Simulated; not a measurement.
Computed results, one entry a study.

```xyz
1
Lattice="-1.975 1.975 1.599 1.975 -1.975 1.599 1.975 1.975 -1.599" Properties=species:S:1:pos:R:3 pbc="T T T" subject="Pa (I4/mmm, 1 atom in the cell): phonons and vibrational spectra" method="DFT PBEsol, scalar-relativistic, plane waves, norm-conserving pseudopotentials (PseudoDojo family; the program's own files past Rn)" program="unnamed code" settings_of_one_run="cutoff 1800 eV, 16×16×16 k-mesh, 4×4×4 q-mesh, Methfessel-Paxton occupations, smearing width 0.2 eV, PAW set nc" cost="3 runs, 63 s in all on 1 × NVIDIA GB200 with 16 threads of Arm Neoverse V2, shared host (the runs of this entry)" notes="The volume was held at that of the database entry and not relaxed, so the modes belong to a cell under -6.05 GPa at this level. With no gap, or one that is small against the smearing, the frequencies hang on the k mesh and the smearing, most of all near Kohn anomalies. Spin-orbit coupling is left out, which can matter for the heavy elements here. These are harmonic frequencies at zero temperature: anharmonic shifts, linewidths and thermal expansion are left out." space_group_after_relaxation_within_0p01_a="I4/mmm" volume_per_atom="24.9 Å³" electronic_character="no gap on this mesh" lowest_mode_on_the_q_mesh_acoustic_modes_at_gamma_apart="5.0 cm⁻¹" highest_frequency_on_the_path_or_at_a_solved_wavevector="120 cm⁻¹" zero_point_energy_per_atom="14.7 meV" heat_capacity_at_300_k="24.6 J/(mol atoms K)" vibrational_entropy_at_300_k="50.5 J/(mol atoms K)" debye_temperature_second_moment="152 K" imaginary_modes_on_the_4x4x4_q_mesh="none"
Pa    0.000    0.000    0.000
```

[Logs are printed without paths, hosts, clocks, repeated set-up lines and the standing remarks that a program may print on its own settings, such as how far it seeks lower states.]

[Hosts, paths, dates, database ids (printed as entryN), source tags and the programs' standing remarks are cut or masked in the printed files.]
